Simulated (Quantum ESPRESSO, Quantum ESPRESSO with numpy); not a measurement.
# BAs: deformation potentials from strained cells, part 2 of 2

Wanted: volume and shear deformation potentials of BAs, with elastic constants from the same runs. The cell was relaxed beforehand at this level; its volume lies 4.3 % under that of the starting entry.

Quantum ESPRESSO 7.5; DFT LDA, scalar-relativistic, plane waves, GBRV ultrasoft pseudopotentials.

So far. Step 2 (Ground state): At this level the gap is 1.08 eV on the k-mesh of the self-consistent run, which can miss the band edges. Step 3 (Curvature at the band edges): The refined gap is 1.043 eV, 39 meV under the value on the ground-state mesh, which misses an extremum.

## 9. Strained cell: along x, +1 %

bands.in reads:

```
&CONTROL
  verbosity = 'high'
  calculation   = 'bands'
  prefix        = 'x'
  outdir        = './tmp'
  pseudo_dir    = './pseudo'
/
&SYSTEM
  nbnd = 16
  ibrav       = 0
  nat         = 4
  ntyp        = 2
  ecutwfc     = 40.0
  ecutrho     = 240.0
  occupations = 'fixed'
/
&ELECTRONS
  diago_full_acc = .true.
  diago_thr_init = 1.0d-9
  conv_thr         = 1.0d-10
  mixing_beta      = 0.7
  electron_maxstep = 100
/
ATOMIC_SPECIES
 B      10.8100  B.upf
 As     74.9216  As.upf
CELL_PARAMETERS angstrom
     3.374030471    0.000000000    0.000000000
    -1.687015236    2.893065447    0.000000000
     0.000000000    0.000000000    5.531452361
ATOMIC_POSITIONS crystal
 B      0.332985395   0.665970790   0.374837868
 B      0.667014605   0.334029210   0.874837868
 As     0.332948906   0.665897813   0.000161132
 As     0.667051094   0.334102187   0.500161132
K_POINTS crystal
 5
   0.500000000  0.500000000  0.000000000 1
   0.000000000  0.500000000  0.000000000 1
   0.500000000  0.000000000  0.000000000 1
   0.333333333  0.333333333  0.000000000 1
   0.000000000  0.000000000  0.000000000 1
```

On the command line:

```bash
> OMP_NUM_THREADS=1 mpirun -n 4 pw.x -nk 4 -in bands.in > bands.out
```

The log of the run:

```text
[banner, memory and clock lines left out]
Program PWSCF v.7.5

     Atomic positions and unit cell read from directory:
     ./tmp/x.save/

     Message from routine setup:
     using ibrav=0 with symmetry is DISCOURAGED, use correct ibrav instead

     G-vector sticks info

     bravais-lattice index     =            0
     lattice parameter (alat)  =       6.3760  a.u.
     unit-cell volume          =     364.3704 (a.u.)^3
     number of atoms/cell      =            4
     number of atomic types    =            2
     number of electrons       =        16.00
[...]
k = 0.0000 0.5831 0.0000 (  1574 PWs)   bands (ev):

    -4.1993  -2.9139   0.1863   1.4889   2.5163   4.3394   4.6905   6.5847
[...]
k = 0.5000 0.2916 0.0000 (  1574 PWs)   bands (ev):

[...]
k = 0.3333 0.5831 0.0000 (  1550 PWs)   bands (ev):

[...]
[... levels at further points cut ...]
          k = 0.0000 0.0000 0.0000 (  1545 PWs)   bands (ev):

    -6.9971  -4.1519  -0.3319   6.5518   6.6445   8.3806   8.6841   8.7715
    10.8665  11.3869  11.4820  11.9091  13.8642  14.4329  14.5285  17.4104

     XML data file, pseudopotentials, collected wavefunctions
```

The job ended after 2.2 s (4 MPI ranks of Intel Xeon Platinum 8488C (Sapphire Rapids), shared host; peak memory 0.23 GiB).

From the highest filled level of the list; bands 1 to 8 are filled. Levels at the listed points:

| k1 | k2 | k3 | band 6 (eV) | band 7 (eV) | band 8 (eV) | band 9 (eV) | band 10 (eV) | band 11 (eV) |
| --- | --- | --- | --- | --- | --- | --- | --- | --- |
| 0.5 | 0.5 | 0 | -4.306 | -4.102 | -2.065 | 1.037 | 3.707 | 4.169 |
| 0 | 0.5 | 0 | -4.432 | -4.081 | -2.187 | 0.8657 | 3.53 | 4.1 |
| 0.5 | 0 | 0 | -4.306 | -4.102 | -2.065 | 1.037 | 3.707 | 4.169 |
| 0.3333 | 0.3333 | 0 | -4.923 | -4.893 | -4.642 | 1.197 | 6.133 | 6.199 |
| 0 | 0 | 0 | -0.391 | -0.0874 | 0 | 2.095 | 2.615 | 2.711 |

## 10. Ground state of the strained cell: along x, -1 %

The same strain reversed: the difference of the two runs gives the linear term.

The cell differs from the one that the last finished run ended in (a 3.374 → 3.307 Å, b 3.349 → 3.332 Å, γ 120.2 → 119.8°).

relax.in reads:

```
&CONTROL
  calculation   = 'relax'
  prefix        = 'x'
  outdir        = './tmp'
  pseudo_dir    = './pseudo'
  tprnfor       = .true.
  tstress       = .true.
  forc_conv_thr = 1.5d-04
  etot_conv_thr = 1.0d-06
  nstep         = 40
/
&SYSTEM
  ibrav       = 0
  nat         = 4
  ntyp        = 2
  ecutwfc     = 40.0
  ecutrho     = 240.0
  occupations = 'fixed'
  nbnd        = 10
/
&ELECTRONS
  conv_thr         = 1.0d-10
  mixing_beta      = 0.7
  electron_maxstep = 100
/
&IONS
/
ATOMIC_SPECIES
 B      10.8100  B.upf
 As     74.9216  As.upf
CELL_PARAMETERS angstrom
     3.307217987    0.000000000    0.000000000
    -1.653608994    2.893065447    0.000000000
     0.000000000    0.000000000    5.531452361
ATOMIC_POSITIONS crystal
 B      0.333333333   0.666666667   0.374548370
 B      0.666666667   0.333333333   0.874548370
 As     0.333333333   0.666666667   0.000450630
 As     0.666666667   0.333333333   0.500450630
K_POINTS automatic
 6 6 4 0 0 0
```

On the command line:

```bash
> OMP_NUM_THREADS=1 mpirun -n 4 pw.x -nk 4 -in relax.in > relax.out
```

The log of the run:

```text
[banner, memory and clock lines left out]
Program PWSCF v.7.5

     Message from routine setup:
     using ibrav=0 with symmetry is DISCOURAGED, use correct ibrav instead

     G-vector sticks info

     bravais-lattice index     =            0
     lattice parameter (alat)  =       6.2497  a.u.
     unit-cell volume          =     357.1551 (a.u.)^3
     number of atoms/cell      =            4
     number of atomic types    =            2
     number of electrons       =        16.00
[...]
bfgs converged in   4 scf cycles and   3 bfgs steps
     (criteria: energy <  1.0E-06 Ry, force <  1.5E-04 Ry/Bohr)

     End of BFGS Geometry Optimization

     Final energy             =     -92.3801531534 Ry

     File ./tmp/x.bfgs deleted, as requested
Begin final coordinates

ATOMIC_POSITIONS (crystal)
[...]
As               0.3337349241        0.6674698492        0.0006646791
As               0.6662650759        0.3325301508        0.5006646791
End final coordinates

     XML data file, charge density, pseudopotentials, collected wavefunctions
[key lines of the parts left out:]
!    total energy              =     -92.38015315 Ry
convergence has been achieved in   3 iterations
```

The job ended after 9.4 s (4 MPI ranks; peak memory 0.23 GiB).

Hardly anything moved in the relaxation; the energy changed by under 0.2 meV an atom.

## 11. Strained cell: along x, -1 %

Changes to bands.in since step 9:

```diff
@@ -27,10 +27,10 @@
 CELL_PARAMETERS angstrom
-     3.374030471    0.000000000    0.000000000
-    -1.687015236    2.893065447    0.000000000
+     3.307217987    0.000000000    0.000000000
+    -1.653608994    2.893065447    0.000000000
      0.000000000    0.000000000    5.531452361
 ATOMIC_POSITIONS crystal
- B      0.332985395   0.665970790   0.374837868
- B      0.667014605   0.334029210   0.874837868
- As     0.332948906   0.665897813   0.000161132
- As     0.667051094   0.334102187   0.500161132
+ B      0.333705715   0.667411432   0.374334321
+ B      0.666294285   0.332588568   0.874334321
+ As     0.333734924   0.667469849   0.000664679
+ As     0.666265076   0.332530151   0.500664679
 K_POINTS crystal
```

On the command line:

```bash
> OMP_NUM_THREADS=1 mpirun -n 4 pw.x -nk 4 -in bands.in > bands.out
```

The log of the run:

```text
[banner, memory and clock lines left out]
Program PWSCF v.7.5

     Atomic positions and unit cell read from directory:
     ./tmp/x.save/

     Message from routine setup:
     using ibrav=0 with symmetry is DISCOURAGED, use correct ibrav instead

     G-vector sticks info

     bravais-lattice index     =            0
     lattice parameter (alat)  =       6.2497  a.u.
     unit-cell volume          =     357.1551 (a.u.)^3
     number of atoms/cell      =            4
     number of atomic types    =            2
     number of electrons       =        16.00
[...]
k = 0.0000 0.5716 0.0000 (  1558 PWs)   bands (ev):

    -4.1052  -2.7787   0.2662   1.6189   2.6375   4.7593   4.8381   6.9874
[...]
k = 0.5000 0.2858 0.0000 (  1536 PWs)   bands (ev):

[...]
k = 0.3333 0.5716 0.0000 (  1516 PWs)   bands (ev):

[...]
[... levels at further points cut ...]
          k = 0.0000 0.0000 0.0000 (  1521 PWs)   bands (ev):

    -6.9082  -4.0635  -0.2203   6.8595   6.9633   8.5923   8.9806   9.0785
    11.3903  11.7736  11.8210  12.0423  14.4531  14.8285  14.8601  17.8141

     XML data file, pseudopotentials, collected wavefunctions
```

Wall time 2.3 s (4 MPI ranks); peak memory 0.23 GiB; 8.2 s of CPU time.

From the highest filled level of the list; bands 1 to 8 are filled. Levels at the listed points:

| k1 | k2 | k3 | band 6 (eV) | band 7 (eV) | band 8 (eV) | band 9 (eV) | band 10 (eV) | band 11 (eV) |
| --- | --- | --- | --- | --- | --- | --- | --- | --- |
| 0.5 | 0.5 | 0 | -4.455 | -4.212 | -2.219 | 0.9503 | 3.604 | 4.074 |
| 0 | 0.5 | 0 | -4.319 | -4.24 | -2.091 | 1.13 | 3.759 | 4.173 |
| 0.5 | 0 | 0 | -4.455 | -4.212 | -2.219 | 0.9503 | 3.604 | 4.074 |
| 0.3333 | 0.3333 | 0 | -5.042 | -5.013 | -4.818 | 1.058 | 6.164 | 6.218 |
| 0 | 0 | 0 | -0.4861 | -0.0979 | 0 | 2.312 | 2.695 | 2.743 |

## 12. Ground state of the strained cell: along z, +1 %

A stretch along z gives the potentials and stresses for that axis.

The cell differs from the one that the last finished run ended in (a 3.307 → 3.341 Å, b 3.332 → 3.341 Å, c 5.531 → 5.587 Å, γ 119.8 → 120.0°).

Changes to relax.in since step 10:

```diff
@@ -31,5 +31,5 @@
 CELL_PARAMETERS angstrom
-     3.307217987    0.000000000    0.000000000
-    -1.653608994    2.893065447    0.000000000
-     0.000000000    0.000000000    5.531452361
+     3.340624229    0.000000000    0.000000000
+    -1.670312115    2.893065447    0.000000000
+     0.000000000    0.000000000    5.586766885
 ATOMIC_POSITIONS crystal
```

On the command line:

```bash
> OMP_NUM_THREADS=1 mpirun -n 4 pw.x -nk 4 -in relax.in > relax.out
```

The log of the run:

```text
[banner, memory and clock lines left out]
Program PWSCF v.7.5

     Message from routine setup:
     using ibrav=0 with symmetry is DISCOURAGED, use correct ibrav instead

     G-vector sticks info

     bravais-lattice index     =            0
     lattice parameter (alat)  =       6.3129  a.u.
     unit-cell volume          =     364.3704 (a.u.)^3
     number of atoms/cell      =            4
     number of atomic types    =            2
     number of electrons       =        16.00
[...]
bfgs converged in   4 scf cycles and   3 bfgs steps
     (criteria: energy <  1.0E-06 Ry, force <  1.5E-04 Ry/Bohr)

     End of BFGS Geometry Optimization

     Final energy             =     -92.3801530653 Ry

     File ./tmp/x.bfgs deleted, as requested
Begin final coordinates

ATOMIC_POSITIONS (crystal)
[...]
As               0.3333333330        0.6666666670        0.0007842948
As               0.6666666670        0.3333333330        0.5007842948
End final coordinates

     XML data file, charge density, pseudopotentials, collected wavefunctions
[key lines of the parts left out:]
!    total energy              =     -92.38015307 Ry
convergence has been achieved in   2 iterations
```

Wall time 6.7 s (4 MPI ranks); peak memory 0.23 GiB; 26 s of CPU time.

## 13. Strained cell: along z, +1 %

Changes to bands.in since step 11:

```diff
@@ -27,10 +27,10 @@
 CELL_PARAMETERS angstrom
-     3.307217987    0.000000000    0.000000000
-    -1.653608994    2.893065447    0.000000000
-     0.000000000    0.000000000    5.531452361
+     3.340624229    0.000000000    0.000000000
+    -1.670312115    2.893065447    0.000000000
+     0.000000000    0.000000000    5.586766885
 ATOMIC_POSITIONS crystal
- B      0.333705715   0.667411432   0.374334321
- B      0.666294285   0.332588568   0.874334321
- As     0.333734924   0.667469849   0.000664679
- As     0.666265076   0.332530151   0.500664679
+ B      0.333333333   0.666666667   0.374214705
+ B      0.666666667   0.333333333   0.874214705
+ As     0.333333333   0.666666667   0.000784295
+ As     0.666666667   0.333333333   0.500784295
 K_POINTS crystal
```

On the command line:

```bash
> OMP_NUM_THREADS=1 mpirun -n 4 pw.x -nk 4 -in bands.in > bands.out
```

The log of the run:

```text
[banner, memory and clock lines left out]
Program PWSCF v.7.5

     Atomic positions and unit cell read from directory:
     ./tmp/x.save/

     Message from routine setup:
     using ibrav=0 with symmetry is DISCOURAGED, use correct ibrav instead

     G-vector sticks info

     bravais-lattice index     =            0
     lattice parameter (alat)  =       6.3129  a.u.
     unit-cell volume          =     364.3704 (a.u.)^3
     number of atoms/cell      =            4
     number of atomic types    =            2
     number of electrons       =        16.00
[...]
k = 0.0000 0.5774 0.0000 (  1574 PWs)   bands (ev):

    -4.2019  -2.9264   0.1088   1.4133   2.5129   4.5020   4.6794   6.6549
[...]
k = 0.5000 0.2887 0.0000 (  1574 PWs)   bands (ev):

[...]
k = 0.3333 0.5774 0.0000 (  1530 PWs)   bands (ev):

[...]
[... levels at further points cut ...]
          k = 0.0000 0.0000 0.0000 (  1557 PWs)   bands (ev):

    -6.9974  -4.2604  -0.3438   6.7083   6.7083   8.3044   8.7523   8.7523
    11.1098  11.5261  11.5261  11.6279  13.9696  14.4817  14.4817  17.4987

     XML data file, pseudopotentials, collected wavefunctions
```

Elapsed: 2.2 s, on 4 MPI ranks; peak memory 0.23 GiB; 8 s of CPU time.

From the highest filled level of the list; bands 1 to 8 are filled. Levels at the listed points:

| k1 | k2 | k3 | band 6 (eV) | band 7 (eV) | band 8 (eV) | band 9 (eV) | band 10 (eV) | band 11 (eV) |
| --- | --- | --- | --- | --- | --- | --- | --- | --- |
| 0.5 | 0.5 | 0 | -4.25 | -4.073 | -2.097 | 1.109 | 3.657 | 4.093 |
| 0 | 0.5 | 0 | -4.25 | -4.073 | -2.097 | 1.109 | 3.657 | 4.093 |
| 0.5 | 0 | 0 | -4.25 | -4.073 | -2.097 | 1.109 | 3.657 | 4.093 |
| 0.3333 | 0.3333 | 0 | -4.866 | -4.866 | -4.695 | 1.167 | 6.074 | 6.074 |
| 0 | 0 | 0 | -0.4479 | 0 | 0 | 2.357 | 2.774 | 2.774 |

## 14. Ground state of the strained cell: along z, -1 %

The same strain reversed: the difference of the two runs gives the linear term.

The cell differs from the one that the last finished run ended in (c 5.587 → 5.476 Å).

Changes to relax.in since step 12:

```diff
@@ -33,3 +33,3 @@
     -1.670312115    2.893065447    0.000000000
-     0.000000000    0.000000000    5.586766885
+     0.000000000    0.000000000    5.476137837
 ATOMIC_POSITIONS crystal
```

On the command line:

```bash
> OMP_NUM_THREADS=1 mpirun -n 4 pw.x -nk 4 -in relax.in > relax.out
```

The log of the run:

```text
[banner, memory and clock lines left out]
Program PWSCF v.7.5

     Message from routine setup:
     using ibrav=0 with symmetry is DISCOURAGED, use correct ibrav instead

     G-vector sticks info

     bravais-lattice index     =            0
     lattice parameter (alat)  =       6.3129  a.u.
     unit-cell volume          =     357.1551 (a.u.)^3
     number of atoms/cell      =            4
     number of atomic types    =            2
     number of electrons       =        16.00
[...]
bfgs converged in   4 scf cycles and   3 bfgs steps
     (criteria: energy <  1.0E-06 Ry, force <  1.5E-04 Ry/Bohr)

     End of BFGS Geometry Optimization

     Final energy             =     -92.3801619367 Ry

     File ./tmp/x.bfgs deleted, as requested
Begin final coordinates

ATOMIC_POSITIONS (crystal)
[...]
As               0.3333333330        0.6666666670       -0.0000415121
As               0.6666666670        0.3333333330        0.4999584879
End final coordinates

     XML data file, charge density, pseudopotentials, collected wavefunctions
[key lines of the parts left out:]
!    total energy              =     -92.38016194 Ry
convergence has been achieved in   2 iterations
```

Elapsed: 6.6 s, on 4 MPI ranks; peak memory 0.23 GiB.

## 15. Strained cell: along z, -1 %

Changes to bands.in since step 13:

```diff
@@ -29,8 +29,8 @@
     -1.670312115    2.893065447    0.000000000
-     0.000000000    0.000000000    5.586766885
+     0.000000000    0.000000000    5.476137837
 ATOMIC_POSITIONS crystal
- B      0.333333333   0.666666667   0.374214705
- B      0.666666667   0.333333333   0.874214705
- As     0.333333333   0.666666667   0.000784295
- As     0.666666667   0.333333333   0.500784295
+ B      0.333333333   0.666666667   0.375040512
+ B      0.666666667   0.333333333   0.875040512
+ As     0.333333333   0.666666667  -0.000041512
+ As     0.666666667   0.333333333   0.499958488
 K_POINTS crystal
```

On the command line:

```bash
> OMP_NUM_THREADS=1 mpirun -n 4 pw.x -nk 4 -in bands.in > bands.out
```

The log of the run:

```text
[banner, memory and clock lines left out]
Program PWSCF v.7.5

     Atomic positions and unit cell read from directory:
     ./tmp/x.save/

     Message from routine setup:
     using ibrav=0 with symmetry is DISCOURAGED, use correct ibrav instead

     G-vector sticks info

     bravais-lattice index     =            0
     lattice parameter (alat)  =       6.3129  a.u.
     unit-cell volume          =     357.1551 (a.u.)^3
     number of atoms/cell      =            4
     number of atomic types    =            2
     number of electrons       =        16.00
[...]
k = 0.0000 0.5774 0.0000 (  1546 PWs)   bands (ev):

    -4.1030  -2.7648   0.3462   1.6978   2.6439   4.5880   4.8550   6.9096
[...]
k = 0.5000 0.2887 0.0000 (  1546 PWs)   bands (ev):

[...]
k = 0.3333 0.5774 0.0000 (  1512 PWs)   bands (ev):

[...]
[... levels at further points cut ...]
          k = 0.0000 0.0000 0.0000 (  1521 PWs)   bands (ev):

    -6.9084  -3.9516  -0.2046   6.7973   6.7973   8.6751   9.0019   9.0019
    11.1891  11.6784  11.6784  12.3189  14.4225  14.8081  14.8081  17.7174

     XML data file, pseudopotentials, collected wavefunctions
```

It took 2.1 s on 4 MPI ranks; peak memory 0.23 GiB; 7.6 s of CPU time.

From the highest filled level of the list; bands 1 to 8 are filled. Levels at the listed points:

| k1 | k2 | k3 | band 6 (eV) | band 7 (eV) | band 8 (eV) | band 9 (eV) | band 10 (eV) | band 11 (eV) |
| --- | --- | --- | --- | --- | --- | --- | --- | --- |
| 0.5 | 0.5 | 0 | -4.414 | -4.147 | -2.092 | 0.9714 | 3.752 | 4.246 |
| 0 | 0.5 | 0 | -4.414 | -4.147 | -2.092 | 0.9714 | 3.752 | 4.246 |
| 0.5 | 0 | 0 | -4.414 | -4.147 | -2.092 | 0.9714 | 3.752 | 4.246 |
| 0.3333 | 0.3333 | 0 | -4.972 | -4.972 | -4.67 | 1.188 | 6.368 | 6.368 |
| 0 | 0 | 0 | -0.3268 | 0 | 0 | 2.187 | 2.676 | 2.676 |

## 16. Deformation potentials

Levels of different cells share no zero. Differences between bands need none; single edges are taken against the potential at the nuclei.

This step: DFT LDA, scalar-relativistic, plane waves, GBRV ultrasoft pseudopotentials (Quantum ESPRESSO with numpy post-processing).

This step gave:

```
modulus for uniform scaling (Voigt)     : 148.3 GPa
conduction volume potential             : 2.081 eV, from the electrostatic potential at the nuclei
valence volume potential                : 0.977 eV, from the electrostatic potential at the nuclei
longitudinal constants                  : 345.4, 345.4, 391.2 GPa, along x, y and z of the run's Cartesian frame, ions relaxed
effective acoustic potentials           : 9.12, 3.85 eV, electrons and holes, as the scattering model takes them: the volume part, with a shear part where a uniaxial potential or b and d were obtained; below cubic symmetry the r.m.s. over the strain directions that were run, each counted once
bulk modulus                            : 148.2 GPa
volume deformation potential of the gap : 1.104 eV, dE_gap/dlnV
pressure coefficient of the gap         : -7.1 meV/GPa
```

Central differences at +-0.01; hydro per unit volume strain; mean over a degenerate set; potential at the nuclei: smooth potential under a Gaussian of 0.2 Å, mean over atoms; neither reference gives absolute potentials. Deformation, by row:

| strain | band | point | kx (Å⁻¹) | ky (Å⁻¹) | kz (Å⁻¹) | dE/d(strain), from the electrostatic potential at the nuclei (eV) | the same from the deepest semicore band (eV) | lowest branch less the mean (eV) | highest branch less the mean (eV) |
| --- | --- | --- | --- | --- | --- | --- | --- | --- | --- |
| hydro | conduction | M | -0.94 | 0.543 | 0 | 2.081 | - | - | - |
| hydro | conduction | K | -1.254 | 0 | 0 | 5.052 | - | - | - |
| hydro | valence | Γ | 0 | 0 | 0 | 0.977 | - | 0 | 0 |
| xx | conduction | M | -0.94 | 0.543 | 0 | 4.092 | - | - | - |
| xx | conduction | M | 0 | -1.086 | 0 | -13.45 | - | - | - |
| xx | conduction | K | -1.254 | 0 | 0 | 6.693 | - | - | - |
| xx | valence | Γ | 0 | 0 | 0 | 0.011 | - | -4.631 | 4.631 |
| zz | conduction | M | -0.94 | 0.543 | 0 | 9.737 | - | - | - |
| zz | conduction | K | -1.254 | 0 | 0 | 1.809 | - | - | - |
| zz | valence | Γ | 0 | 0 | 0 | 2.857 | - | 0 | 0 |

One per cent more volume, by uniform scaling, moves the gap of 1.04 eV by +11 meV.

## 17. Results

```
modulus for uniform scaling (Voigt)     : 148.3 GPa
conduction volume potential             : 2.081 eV, from the electrostatic potential at the nuclei
valence volume potential                : 0.977 eV, from the electrostatic potential at the nuclei
longitudinal constants                  : 345.4, 345.4, 391.2 GPa, along x, y and z of the run's Cartesian frame, ions relaxed
effective acoustic potentials           : 9.12, 3.85 eV, electrons and holes, as the scattering model takes them: the volume part, with a shear part where a uniaxial potential or b and d were obtained; below cubic symmetry the r.m.s. over the strain directions that were run, each counted once
bulk modulus                            : 148.2 GPa
volume deformation potential of the gap : 1.104 eV, dE_gap/dlnV
pressure coefficient of the gap         : -7.1 meV/GPa
```

What this shows: The gap changes by 1.10 eV per unit of uniform volume strain, and by -7 meV per GPa of hydrostatic pressure. Uniform shrinking of the cell narrows the gap. Differences between bands need no reference. Shifts of a single edge depend on the reference, and the one used here is not absolute. The order of the valleys is fragile: by their volume potentials in LDA the K valley drops below the M valley at a volume change of about -4.4 %. Spin–orbit coupling is left out, which can shift and split bands of the heavier elements. Below cubic symmetry pressure strains the axes unequally, so the pressure coefficient is built from the potentials along the axes and differs from −a/B.

[Launcher and loader lines and one remark on files are left out of these logs.]

[Logs are printed without paths, hosts, clocks, repeated set-up lines and the standing remarks that a program may print on its own settings, such as how far it seeks lower states.]

[Hosts, paths, dates, database ids (printed as entryN), source tags and the programs' standing remarks are cut or masked in the printed files.]
